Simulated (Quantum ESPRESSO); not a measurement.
# BN: band edges against volume, part 2 of 3

How do the gap and the masses of BN follow its volume? The cell was relaxed beforehand at this level; its volume lies 0.2 % under that of the starting entry.

Quantum ESPRESSO 7.5; DFT PBE, scalar-relativistic, plane waves, PseudoDojo norm-conserving pseudopotentials, table sr-pbe-0.4.1-standard.

So far, gap (eV): step 4 (band edges, V/V0 = 1) 4.53; step 6 (cell volume -2.0 %) 4.55; step 8 (cell volume +2.0 %) 4.50.

### 10. Band edges, V/V0 = 0.96

Contents of bands.in:

```
&CONTROL
  verbosity = 'high'
  calculation = 'bands'
  prefix      = 'x'
  outdir      = './tmp'
  pseudo_dir  = './pseudo'
/
&SYSTEM
  nbnd = 12
  ibrav       = 0
  nat         = 2
  ntyp        = 2
  ecutwfc     = 84.0
  occupations = 'smearing'
  smearing    = 'gaussian'
  degauss     = 0.001
/
&ELECTRONS
  diago_full_acc = .true.
  diago_thr_init = 1.0d-9
  conv_thr         = 1.0d-10
  mixing_beta      = 0.7
  electron_maxstep = 100
/
ATOMIC_SPECIES
 B      10.8100  B.upf
 N      14.0070  N.upf
CELL_PARAMETERS angstrom
     0.000000000    1.787215248    1.787215248
     1.787215248    0.000000000    1.787215248
     1.787215248    1.787215248    0.000000000
ATOMIC_POSITIONS crystal
 B      0.000000000   0.000000000   0.000000000
 N      0.250000000   0.250000000   0.250000000
K_POINTS crystal
 106
   0.000000000  0.500000000  0.500000000 1
   0.000000000  0.511377766  0.511377766 1
   0.011377766  0.500000000  0.511377766 1
   0.011377766  0.511377766  0.500000000 1
   0.008045295  0.508045295  0.516090590 1
  -0.008045295  0.508045295  0.500000000 1
   0.008045295  0.516090590  0.508045295 1
  -0.008045295  0.500000000  0.508045295 1
      [... 98 more points cut here ...]
```

Command:

```bash
$ OMP_NUM_THREADS=1 mpirun -n 4 pw.x -nk 4 -in bands.in > bands.out
```

What it wrote:

```text
[banner, memory and clock lines left out]
Program PWSCF v.7.5

     Atomic positions and unit cell read from directory:
     ./tmp/x.save/

     Message from routine setup:
     using ibrav=0 with symmetry is DISCOURAGED, use correct ibrav instead

     G-vector sticks info

     bravais-lattice index     =            0
     lattice parameter (alat)  =       4.7763  a.u.
     unit-cell volume          =      77.0473 (a.u.)^3
     number of atoms/cell      =            2
     number of atomic types    =            2
     number of electrons       =         8.00
[...]
33.0352  39.6786  46.1940  46.1940

          k = 0.7071 0.0161 0.0000 (   992 PWs)   bands (ev):

    -3.0920   2.5788   6.6184   6.6208  16.3020  21.2612  30.1208  30.1328
    33.0352  39.6638  46.1334  46.1720

          k = 0.7071 0.0000 0.0161 (   992 PWs)   bands (ev):

    -3.0920   2.5788   6.6184   6.6208  16.3020  21.2612  30.1208  30.1328
    33.0352  39.6638  46.1334  46.1720

     [... levels at further points cut ...]
          k = 0.0070-0.0070-0.0070 (   965 PWs)   bands (ev):

    -8.8911  11.6918  11.7032  11.7032  20.7528  20.7528  20.7532  22.6371
    37.0888  40.0504  40.0504  40.6172

     XML data file, pseudopotentials, collected wavefunctions
```

It took 3.5 s on 4 MPI ranks of Intel Xeon at 2.60GHz (Ice Lake), shared host; peak memory 0.15 GiB; 13 s of CPU time.

Principal masses from central differences at 0.008 and 0.03 1/Å; none where several bands meet, where no mass tensor could be fitted or where the gap at the point is too small for a parabola; 0.04 and 0.08 1/Å away from Γ, extrapolated to zero step, since the plane-wave count jumps with k. Band extrema:

```tsv
band	point	k1	k2	k3	valleys in the zone	degeneracy	E - E_VBM (eV)	direct gap there (eV)	m1 (m_e)	m2 (m_e)	m3 (m_e)	DOS mass of one valley (m_e)	conductivity mass (m_e)	non-parabolicity (1/eV)
conduction	X	0	0.5	0.5	3	1	4.576	9.653	0.298	0.298	0.899	0.431	0.384	-
valence	Γ	0	0	0	1	3	0	9.043	-	-	-	-	-	-
```

The gap is 4.576 eV, +51 meV against the first member of the series.

### 11. Cell, V/V0 = 1.04

The cell differs from the one that the last finished run ended in (a 2.528 → 2.596 Å, b 2.528 → 2.596 Å, c 2.528 → 2.596 Å).

Contents of scf.in:

```
&CONTROL
  calculation = 'scf'
  prefix      = 'x'
  outdir      = './tmp'
  pseudo_dir  = './pseudo'
  tprnfor     = .true.
  tstress     = .true.
/
&SYSTEM
  ibrav       = 0
  nat         = 2
  ntyp        = 2
  ecutwfc     = 84.0
  occupations = 'smearing'
  smearing    = 'gaussian'
  degauss     = 0.001
/
&ELECTRONS
  conv_thr         = 1.0d-10
  mixing_beta      = 0.7
  electron_maxstep = 100
/
ATOMIC_SPECIES
 B      10.8100  B.upf
 N      14.0070  N.upf
CELL_PARAMETERS angstrom
     0.000000000    1.835541592    1.835541592
     1.835541592    0.000000000    1.835541592
     1.835541592    1.835541592    0.000000000
ATOMIC_POSITIONS crystal
 B      0.000000000   0.000000000   0.000000000
 N      0.250000000   0.250000000   0.250000000
K_POINTS automatic
 8 8 8 0 0 0
```

Command:

```bash
$ OMP_NUM_THREADS=1 mpirun -n 4 pw.x -nk 4 -in scf.in > scf.out
```

What it wrote:

```text
[banner, memory and clock lines left out]
Program PWSCF v.7.5

     Message from routine setup:
     using ibrav=0 with symmetry is DISCOURAGED, use correct ibrav instead

     G-vector sticks info

     bravais-lattice index     =            0
     lattice parameter (alat)  =       4.9054  a.u.
     unit-cell volume          =      83.4679 (a.u.)^3
     number of atoms/cell      =            2
     number of atomic types    =            2
[...]
Total force =     0.000000     Total SCF correction =     0.000000

     Computing stress (Cartesian axis) and pressure

          total   stress  (Ry/bohr**3)                   (kbar)     P=     -135.45
  -0.00092080   0.00000000   0.00000000         -135.45        0.00        0.00
   0.00000000  -0.00092080  -0.00000000            0.00     -135.45       -0.00
   0.00000000  -0.00000000  -0.00092080            0.00       -0.00     -135.45

     XML data file, charge density, pseudopotentials, collected wavefunctions
[key lines of the parts left out:]
!    total energy              =     -26.80407706 Ry
the Fermi energy is    13.8349 ev
convergence has been achieved in   8 iterations
```

It took 1.8 s on 4 MPI ranks; peak memory 0.15 GiB; 6.5 s of CPU time.

The pressure is -13.54 GPa.

The run ends at a pressure of -13.54 GPa.

### 12. Band edges, V/V0 = 1.04

Contents of bands.in:

```
&CONTROL
  verbosity = 'high'
  calculation = 'bands'
  prefix      = 'x'
  outdir      = './tmp'
  pseudo_dir  = './pseudo'
/
&SYSTEM
  nbnd = 12
  ibrav       = 0
  nat         = 2
  ntyp        = 2
  ecutwfc     = 84.0
  occupations = 'smearing'
  smearing    = 'gaussian'
  degauss     = 0.001
/
&ELECTRONS
  diago_full_acc = .true.
  diago_thr_init = 1.0d-9
  conv_thr         = 1.0d-10
  mixing_beta      = 0.7
  electron_maxstep = 100
/
ATOMIC_SPECIES
 B      10.8100  B.upf
 N      14.0070  N.upf
CELL_PARAMETERS angstrom
     0.000000000    1.835541592    1.835541592
     1.835541592    0.000000000    1.835541592
     1.835541592    1.835541592    0.000000000
ATOMIC_POSITIONS crystal
 B      0.000000000   0.000000000   0.000000000
 N      0.250000000   0.250000000   0.250000000
K_POINTS crystal
 106
   0.000000000  0.500000000  0.500000000 1
   0.000000000  0.511685421  0.511685421 1
   0.011685421  0.500000000  0.511685421 1
   0.011685421  0.511685421  0.500000000 1
   0.008262840  0.508262840  0.516525680 1
  -0.008262840  0.508262840  0.500000000 1
   0.008262840  0.516525680  0.508262840 1
  -0.008262840  0.500000000  0.508262840 1
      [... 98 more points cut here ...]
```

Command:

```bash
$ OMP_NUM_THREADS=1 mpirun -n 4 pw.x -nk 4 -in bands.in > bands.out
```

What it wrote:

```text
[banner, memory and clock lines left out]
Program PWSCF v.7.5

     Atomic positions and unit cell read from directory:
     ./tmp/x.save/

     Message from routine setup:
     using ibrav=0 with symmetry is DISCOURAGED, use correct ibrav instead

     G-vector sticks info

     bravais-lattice index     =            0
     lattice parameter (alat)  =       4.9054  a.u.
     unit-cell volume          =      83.4679 (a.u.)^3
     number of atoms/cell      =            2
     number of atomic types    =            2
     number of electrons       =         8.00
[...]
30.4209  36.6967  43.4574  43.4574

          k = 0.7071 0.0165 0.0000 (  1106 PWs)   bands (ev):

    -3.9542   1.8214   5.7371   5.7389  14.9269  19.5138  27.6263  27.6380
    30.4217  36.6834  43.3989  43.4358

          k = 0.7071 0.0000 0.0165 (  1106 PWs)   bands (ev):

    -3.9542   1.8214   5.7371   5.7389  14.9269  19.5138  27.6263  27.6380
    30.4217  36.6834  43.3989  43.4358

     [... levels at further points cut ...]
          k = 0.0072-0.0072-0.0072 (  1067 PWs)   bands (ev):

    -9.2628  10.4178  10.4294  10.4294  19.0863  19.0877  19.0877  20.0650
    34.3186  37.7678  37.7678  38.3225

     XML data file, pseudopotentials, collected wavefunctions
```

Run time: 3.7 s. Hardware: 4 MPI ranks; peak memory 0.15 GiB.

Principal masses from central differences at 0.008 and 0.03 1/Å; none where several bands meet, where no mass tensor could be fitted or where the gap at the point is too small for a parabola; 0.04 and 0.08 1/Å away from Γ, extrapolated to zero step, since the plane-wave count jumps with k. Band extrema:

```tsv
band	point	k1	k2	k3	valleys in the zone	degeneracy	E - E_VBM (eV)	direct gap there (eV)	m1 (m_e)	m2 (m_e)	m3 (m_e)	DOS mass of one valley (m_e)	conductivity mass (m_e)	non-parabolicity (1/eV)
conduction	X	0	0.5	0.5	3	1	4.475	9.16	0.304	0.304	0.935	0.442	0.392	-
valence	Γ	0	0	0	1	3	0	8.652	-	-	-	-	-	-
```

The gap is 4.475 eV, -50 meV against the first member of the series.

### 13. Cell, V/V0 = 0.94

The cell differs from the one that the last finished run ended in (a 2.596 → 2.510 Å, b 2.596 → 2.510 Å, c 2.596 → 2.510 Å).

Edit scf.in of step 11 so:

```diff
@@ -26,5 +26,5 @@
 CELL_PARAMETERS angstrom
-     0.000000000    1.835541592    1.835541592
-     1.835541592    0.000000000    1.835541592
-     1.835541592    1.835541592    0.000000000
+     0.000000000    1.774716830    1.774716830
+     1.774716830    0.000000000    1.774716830
+     1.774716830    1.774716830    0.000000000
 ATOMIC_POSITIONS crystal
```

Command:

```bash
$ OMP_NUM_THREADS=1 mpirun -n 4 pw.x -nk 4 -in scf.in > scf.out
```

What it wrote:

```text
[banner, memory and clock lines left out]
Program PWSCF v.7.5

     Message from routine setup:
     using ibrav=0 with symmetry is DISCOURAGED, use correct ibrav instead

     G-vector sticks info

     bravais-lattice index     =            0
     lattice parameter (alat)  =       4.7429  a.u.
     unit-cell volume          =      75.4421 (a.u.)^3
     number of atoms/cell      =            2
     number of atomic types    =            2
[...]
Total force =     0.000000     Total SCF correction =     0.000000

     Computing stress (Cartesian axis) and pressure

          total   stress  (Ry/bohr**3)                   (kbar)     P=      257.39
   0.00174967   0.00000000   0.00000000          257.39        0.00        0.00
  -0.00000000   0.00174967   0.00000000           -0.00      257.39        0.00
   0.00000000   0.00000000   0.00174967            0.00        0.00      257.39

     XML data file, charge density, pseudopotentials, collected wavefunctions
[key lines of the parts left out:]
!    total energy              =     -26.80158145 Ry
the Fermi energy is    15.9982 ev
convergence has been achieved in   8 iterations
```

The job ended after 1.7 s (4 MPI ranks; peak memory 0.16 GiB).

The pressure is 25.74 GPa.

The run ends at a pressure of 25.74 GPa.

### 14. Band edges, V/V0 = 0.94

Contents of bands.in:

```
&CONTROL
  verbosity = 'high'
  calculation = 'bands'
  prefix      = 'x'
  outdir      = './tmp'
  pseudo_dir  = './pseudo'
/
&SYSTEM
  nbnd = 12
  ibrav       = 0
  nat         = 2
  ntyp        = 2
  ecutwfc     = 84.0
  occupations = 'smearing'
  smearing    = 'gaussian'
  degauss     = 0.001
/
&ELECTRONS
  diago_full_acc = .true.
  diago_thr_init = 1.0d-9
  conv_thr         = 1.0d-10
  mixing_beta      = 0.7
  electron_maxstep = 100
/
ATOMIC_SPECIES
 B      10.8100  B.upf
 N      14.0070  N.upf
CELL_PARAMETERS angstrom
     0.000000000    1.774716830    1.774716830
     1.774716830    0.000000000    1.774716830
     1.774716830    1.774716830    0.000000000
ATOMIC_POSITIONS crystal
 B      0.000000000   0.000000000   0.000000000
 N      0.250000000   0.250000000   0.250000000
K_POINTS crystal
 106
   0.000000000  0.500000000  0.500000000 1
   0.000000000  0.511298198  0.511298198 1
   0.011298198  0.500000000  0.511298198 1
   0.011298198  0.511298198  0.500000000 1
   0.007989033  0.507989033  0.515978065 1
  -0.007989033  0.507989033  0.500000000 1
   0.007989033  0.515978065  0.507989033 1
  -0.007989033  0.500000000  0.507989033 1
      [... 98 more points cut here ...]
```

Command:

```bash
$ OMP_NUM_THREADS=1 mpirun -n 4 pw.x -nk 4 -in bands.in > bands.out
```

What it wrote:

```text
[banner, memory and clock lines left out]
Program PWSCF v.7.5

     Atomic positions and unit cell read from directory:
     ./tmp/x.save/

     Message from routine setup:
     using ibrav=0 with symmetry is DISCOURAGED, use correct ibrav instead

     G-vector sticks info

     bravais-lattice index     =            0
     lattice parameter (alat)  =       4.7429  a.u.
     unit-cell volume          =      75.4421 (a.u.)^3
     number of atoms/cell      =            2
     number of atomic types    =            2
     number of electrons       =         8.00
[...]
33.7571  40.4963  46.9402  46.9402

          k = 0.7071 0.0160 0.0000 (   982 PWs)   bands (ev):

    -2.8564   2.7862   6.8600   6.8625  16.6773  21.7345  30.8024  30.8146
    33.7568  40.4810  46.8790  46.9181

          k = 0.7071 0.0000 0.0160 (   982 PWs)   bands (ev):

    -2.8564   2.7862   6.8600   6.8625  16.6773  21.7345  30.8024  30.8146
    33.7568  40.4810  46.8790  46.9181

     [... levels at further points cut ...]
          k = 0.0069-0.0069-0.0069 (   944 PWs)   bands (ev):

    -8.7883  12.0415  12.0529  12.0529  21.2061  21.2061  21.2067  23.3390
    37.8431  40.6728  40.6728  41.2423

     XML data file, pseudopotentials, collected wavefunctions
```

Wall time 3.4 s (4 MPI ranks); peak memory 0.16 GiB; 13 s of CPU time.

Principal masses from central differences at 0.008 and 0.03 1/Å; none where several bands meet, where no mass tensor could be fitted or where the gap at the point is too small for a parabola; 0.04 and 0.08 1/Å away from Γ, extrapolated to zero step, since the plane-wave count jumps with k. Band extrema:

```tsv
band	point	k1	k2	k3	valleys in the zone	degeneracy	E - E_VBM (eV)	direct gap there (eV)	m1 (m_e)	m2 (m_e)	m3 (m_e)	DOS mass of one valley (m_e)	conductivity mass (m_e)	non-parabolicity (1/eV)
conduction	X	0	0.5	0.5	3	1	4.601	9.787	0.297	0.297	0.891	0.429	0.382	-
valence	Γ	0	0	0	1	3	0	9.146	-	-	-	-	-	-
```

The gap is 4.601 eV, +76 meV against the first member of the series.

### 15. Cell, V/V0 = 1.06

The cell differs from the one that the last finished run ended in (a 2.510 → 2.612 Å, b 2.510 → 2.612 Å, c 2.510 → 2.612 Å).

Edit scf.in of step 13 so:

```diff
@@ -26,5 +26,5 @@
 CELL_PARAMETERS angstrom
-     0.000000000    1.774716830    1.774716830
-     1.774716830    0.000000000    1.774716830
-     1.774716830    1.774716830    0.000000000
+     0.000000000    1.847233255    1.847233255
+     1.847233255    0.000000000    1.847233255
+     1.847233255    1.847233255    0.000000000
 ATOMIC_POSITIONS crystal
```

Command:

```bash
$ OMP_NUM_THREADS=1 mpirun -n 4 pw.x -nk 4 -in scf.in > scf.out
```

What it wrote:

```text
[banner, memory and clock lines left out]
Program PWSCF v.7.5

     Message from routine setup:
     using ibrav=0 with symmetry is DISCOURAGED, use correct ibrav instead

     G-vector sticks info

     bravais-lattice index     =            0
     lattice parameter (alat)  =       4.9367  a.u.
     unit-cell volume          =      85.0730 (a.u.)^3
     number of atoms/cell      =            2
     number of atomic types    =            2
[...]
Total force =     0.000000     Total SCF correction =     0.000000

     Computing stress (Cartesian axis) and pressure

          total   stress  (Ry/bohr**3)                   (kbar)     P=     -194.25
  -0.00132047   0.00000000   0.00000000         -194.25        0.00        0.00
   0.00000000  -0.00132047   0.00000000            0.00     -194.25        0.00
   0.00000000   0.00000000  -0.00132047            0.00        0.00     -194.25

     XML data file, charge density, pseudopotentials, collected wavefunctions
[key lines of the parts left out:]
!    total energy              =     -26.80227431 Ry
the Fermi energy is    13.4461 ev
convergence has been achieved in   8 iterations
```

Wall time 2 s (4 MPI ranks); peak memory 0.16 GiB.

The pressure is -19.43 GPa.

The run ends at a pressure of -19.43 GPa.

### 16. Band edges, V/V0 = 1.06

Contents of bands.in:

```
&CONTROL
  verbosity = 'high'
  calculation = 'bands'
  prefix      = 'x'
  outdir      = './tmp'
  pseudo_dir  = './pseudo'
/
&SYSTEM
  nbnd = 12
  ibrav       = 0
  nat         = 2
  ntyp        = 2
  ecutwfc     = 84.0
  occupations = 'smearing'
  smearing    = 'gaussian'
  degauss     = 0.001
/
&ELECTRONS
  diago_full_acc = .true.
  diago_thr_init = 1.0d-9
  conv_thr         = 1.0d-10
  mixing_beta      = 0.7
  electron_maxstep = 100
/
ATOMIC_SPECIES
 B      10.8100  B.upf
 N      14.0070  N.upf
CELL_PARAMETERS angstrom
     0.000000000    1.847233255    1.847233255
     1.847233255    0.000000000    1.847233255
     1.847233255    1.847233255    0.000000000
ATOMIC_POSITIONS crystal
 B      0.000000000   0.000000000   0.000000000
 N      0.250000000   0.250000000   0.250000000
K_POINTS crystal
 106
   0.000000000  0.500000000  0.500000000 1
   0.000000000  0.511759852  0.511759852 1
   0.011759852  0.500000000  0.511759852 1
   0.011759852  0.511759852  0.500000000 1
   0.008315471  0.508315471  0.516630942 1
  -0.008315471  0.508315471  0.500000000 1
   0.008315471  0.516630942  0.508315471 1
  -0.008315471  0.500000000  0.508315471 1
      [... 98 more points cut here ...]
```

Command:

```bash
$ OMP_NUM_THREADS=1 mpirun -n 4 pw.x -nk 4 -in bands.in > bands.out
```

What it wrote:

```text
[banner, memory and clock lines left out]
Program PWSCF v.7.5

     Atomic positions and unit cell read from directory:
     ./tmp/x.save/

     Message from routine setup:
     using ibrav=0 with symmetry is DISCOURAGED, use correct ibrav instead

     G-vector sticks info

     bravais-lattice index     =            0
     lattice parameter (alat)  =       4.9367  a.u.
     unit-cell volume          =      85.0730 (a.u.)^3
     number of atoms/cell      =            2
     number of atomic types    =            2
     number of electrons       =         8.00
[...]
29.8286  36.0161  42.8290  42.8290

          k = 0.7071 0.0166 0.0000 (  1106 PWs)   bands (ev):

    -4.1518   1.6482   5.5358   5.5376  14.6113  19.1095  27.0548  27.0665
    29.8296  36.0031  42.7709  42.8075

          k = 0.7071 0.0000 0.0166 (  1106 PWs)   bands (ev):

    -4.1518   1.6482   5.5358   5.5376  14.6113  19.1095  27.0548  27.0665
    29.8296  36.0031  42.7709  42.8075

     [... levels at further points cut ...]
          k = 0.0072-0.0072-0.0072 (  1073 PWs)   bands (ev):

    -9.3471  10.1273  10.1389  10.1389  18.7024  18.7046  18.7046  19.4752
    33.6824  37.2435  37.2435  37.7949

     XML data file, pseudopotentials, collected wavefunctions
```

Run time: 3.9 s. Hardware: 4 MPI ranks; peak memory 0.16 GiB; 15 s of CPU time.

Principal masses from central differences at 0.008 and 0.03 1/Å; none where several bands meet, where no mass tensor could be fitted or where the gap at the point is too small for a parabola; 0.04 and 0.08 1/Å away from Γ, extrapolated to zero step, since the plane-wave count jumps with k. Band extrema:

```tsv
band	point	k1	k2	k3	valleys in the zone	degeneracy	E - E_VBM (eV)	direct gap there (eV)	m1 (m_e)	m2 (m_e)	m3 (m_e)	DOS mass of one valley (m_e)	conductivity mass (m_e)	non-parabolicity (1/eV)
conduction	X	0	0.5	0.5	3	1	4.45	9.046	0.305	0.305	0.944	0.445	0.394	-
valence	Γ	0	0	0	1	3	0	8.559	-	-	-	-	-	-
```

The gap is 4.450 eV, -75 meV against the first member of the series.

### 17. Cell, V/V0 = 0.91

The cell differs from the one that the last finished run ended in (a 2.612 → 2.483 Å, b 2.612 → 2.483 Å, c 2.612 → 2.483 Å).

Edit scf.in of step 15 so:

```diff
@@ -26,5 +26,5 @@
 CELL_PARAMETERS angstrom
-     0.000000000    1.847233255    1.847233255
-     1.847233255    0.000000000    1.847233255
-     1.847233255    1.847233255    0.000000000
+     0.000000000    1.755632374    1.755632374
+     1.755632374    0.000000000    1.755632374
+     1.755632374    1.755632374    0.000000000
 ATOMIC_POSITIONS crystal
```

Command:

```bash
$ OMP_NUM_THREADS=1 mpirun -n 4 pw.x -nk 4 -in scf.in > scf.out
```

What it wrote:

```text
[banner, memory and clock lines left out]
Program PWSCF v.7.5

     Message from routine setup:
     using ibrav=0 with symmetry is DISCOURAGED, use correct ibrav instead

     G-vector sticks info

     bravais-lattice index     =            0
     lattice parameter (alat)  =       4.6919  a.u.
     unit-cell volume          =      73.0344 (a.u.)^3
     number of atoms/cell      =            2
     number of atomic types    =            2
[...]
Total force =     0.000000     Total SCF correction =     0.000000

     Computing stress (Cartesian axis) and pressure

          total   stress  (Ry/bohr**3)                   (kbar)     P=      416.16
   0.00282902   0.00000000  -0.00000000          416.16        0.00       -0.00
   0.00000000   0.00282902   0.00000000            0.00      416.16        0.00
   0.00000000   0.00000000   0.00282902            0.00        0.00      416.16

     XML data file, charge density, pseudopotentials, collected wavefunctions
[key lines of the parts left out:]
!    total energy              =     -26.79609895 Ry
the Fermi energy is    16.7291 ev
convergence has been achieved in   8 iterations
```

Run time: 1.8 s. Hardware: 4 MPI ranks; peak memory 0.16 GiB.

The pressure is 41.62 GPa.

The run ends at a pressure of 41.62 GPa.

(Continued in part 3 of 3.)

[Launcher and loader lines and one remark on files are left out of these logs.]

[Logs are printed without paths, hosts, clocks, repeated set-up lines and the standing remarks that a program may print on its own settings, such as how far it seeks lower states.]

[Hosts, paths, dates, database ids (printed as entryN), source tags and the programs' standing remarks are cut or masked in the printed files.]
